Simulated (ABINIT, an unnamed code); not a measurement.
Two runs on NaCl (Fm-3m).

The database entry behind the starting cell differs from later determinations by our own check (an axis about 0.4 % short against later determinations), so it need not match the best structure at ambient conditions.

Symmetry: Fm-3m, No. 225, cubic system. Conventional cell: a = 5.620 Å, b = 5.620 Å, c = 5.620 Å, α = 90.00°, β = 90.00°, γ = 90.00°. Na has 6 Cl at 2.81 Å nearest. Nearest to Cl lie 6 Na at 2.81 Å. Farther neighbours and most contacts between anions are not listed.

```
Na Cl
1.0
     0.00000    2.81000    2.81000
     2.81000    0.00000    2.81000
     2.81000    2.81000    0.00000
Na Cl
1 1
Direct
  0.00000 0.00000 0.00000
  0.50000 0.50000 0.50000
```

The cell and positions come from the Crystallography Open Database and are kept as given unless a step says otherwise.

The first (ABINIT, G0W0 on PBE, norm-conserving files, 4×4×4 mesh, 37 bands, screening to 114.3 eV, Godby-Needs plasmon pole) moved the gap on the mesh from 5.15 eV to 7.92 eV.

Question: What gap does the second give (unnamed code, G0W0 on PBE, norm-conserving files, 4×4×4 mesh, 37 bands, screening to 114.29 eV, Godby-Needs plasmon pole)?

7.92 eV, that is −0.001 eV from the first. The unnamed code solves the quasiparticle equation, where the first program linearises it; linearised, the unnamed code gives 7.941 eV. The starting gaps are 5.150 eV and 5.149 eV, so the corrections differ by +0.001 eV. No run here separates the causes.

In the G0W0 run levels were corrected at 1 k point alone, so a gap called «on the mesh» is the least over those, and an edge elsewhere would be missed.

The 4×4×4 mesh is coarse for this cell (its supercell is 16 Å along the shortest edge). The RPA ε∞ on it, from the PBE start, is 2.36; such meshes misread the long-range screening, most where the gap is narrow.

Wall times in the study that this comes from, which may hold more runs than are used here (PBE, NaCl, 2 atoms), all on 1 thread of Arm Neoverse V1, shared host:

| program | run | k-mesh | cutoff | bands | empty bands | screening cutoff | frequencies | wall time |
| --- | --- | --- | --- | --- | --- | --- | --- | --- |
| unnamed code | G0W0 | 4×4×4 | 1034 eV | – | 29 | 114.3 eV | plasmon pole | 5.1 s |

Each time is that of one step. Some steps read the files of earlier runs, which need not all be listed here.

[Paths, hosts, dates, memory and timing lines, banners, echoed tables and standing remarks are left out of the program output.]

[Logs are printed without paths, hosts, clocks, repeated set-up lines and the standing remarks that a program may print on its own settings, such as how far it seeks lower states.]

[Runs of the session that timed out or met a known fault of the program may be left out.]

[Hosts, paths, dates, database ids (printed as entryN), source tags and the programs' standing remarks are cut or masked in the printed files.]

[G0W0 gaps are taken among the corrected bands and points alone; a level outside them can change the order at an edge.]

[Where the unnamed code stands beside ABINIT at settings called matched, ABINIT's density can come from a denser mesh and the files from another edition; pairs whose starting gaps differed by over 0.03 eV were left out, so agreement reads better than it is.]
